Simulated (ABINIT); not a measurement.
PbS (Galena), treated twice.

The database entry behind the starting cell differs from later determinations by our own check (about 0.1 % short), so it need not match the best structure at ambient conditions.

Symmetry: Fm-3m, No. 225, cubic system. The conventional cell has a = 5.931 Å, b = 5.931 Å, c = 5.931 Å, α = 90.00°, β = 90.00°, γ = 90.00°. Nearest to Pb lie 6 S at 2.97 Å. Nearest to S lie 6 Pb at 2.97 Å. Farther neighbours and most contacts between anions are not listed.

```xyz
2
Lattice="0.0000 2.9657 2.9657 2.9657 0.0000 2.9657 2.9657 2.9657 0.0000" Properties=species:S:1:pos:R:3 pbc="T T T"
Pb    0.0000    0.0000    0.0000
S     2.9657    2.9657    2.9657
```

The cell and positions come from the Crystallography Open Database and are kept as given unless a step says otherwise. Spin-orbit coupling is left out unless a run names it.

The first (ABINIT, G0W0 on PBE, norm-conserving files, 4×4×4 mesh, 98 bands, screening to 136.1 eV, Godby-Needs plasmon pole) moved the gap on the mesh from 0.36 eV to 0.52 eV.

Q: What gap does the second give (ABINIT, QSGW on PBE, norm-conserving files, 4×4×4 mesh, 98 bands, screening to 136.1 eV, Godby-Needs plasmon pole, carried to self-consistency)?

0.62 eV, that is +0.10 eV from the first. Updating levels and orbitals weakens the screening, and without vertex terms the gap overshoots.

The 4×4×4 mesh is coarse for this cell, which bears on the long-range parts of exchange and screening.

Where an edge is built on 6p states of lead, bismuth or thallium, scalar-relativistic gaps usually stand too wide, by a few tenths to over one eV.

Measured cost of this study's runs, whether or not they are used above (ABINIT, PBE, PbS, 2 atoms, cutoff 32 Ha), all on 4 MPI ranks of Arm Neoverse V1, shared host:

| run | k-mesh | bands | screening cutoff | frequencies | runs | wall time |
| --- | --- | --- | --- | --- | --- | --- |
| SCF | 6×6×6 | – | – | – | 1 | 13 s |
| states at fixed density | 4×4×4 | 106 | – | – | 1 | 53 s |
| screening | 4×4×4 | 98 | 5 Ha | plasmon pole | 1 | 26 s |
| G0W0 self-energy | 4×4×4 | 98 | 5 Ha | plasmon pole | 1 | 8.5 s |
| QSGW self-energy, one cycle | 4×4×4 | 98 | 5 Ha | plasmon pole | 5 | 2.1 to 2.2 min each |
| screening, one cycle | 4×4×4 | 98 | 5 Ha | plasmon pole | 8 | 6.3 to 22 s each |

Each time is that of one step. Some steps read the files of earlier runs, which need not all be listed here.

[Paths, hosts, dates, memory and timing lines, banners, echoed tables and standing remarks are left out of the program output.]

[Logs are printed without paths, hosts, clocks, repeated set-up lines and the standing remarks that a program may print on its own settings, such as how far it seeks lower states.]

[Runs of the session that timed out or met a known fault of the program may be left out.]

[Hosts, paths, dates, database ids (printed as entryN), source tags and the programs' standing remarks are cut or masked in the printed files.]

[G0W0 gaps are taken among the corrected bands and points alone; a level outside them can change the order at an edge.]

[Where the unnamed code stands beside ABINIT at settings called matched, ABINIT's density can come from a denser mesh and the files from another edition; pairs whose starting gaps differed by over 0.03 eV were left out, so agreement reads better than it is.]
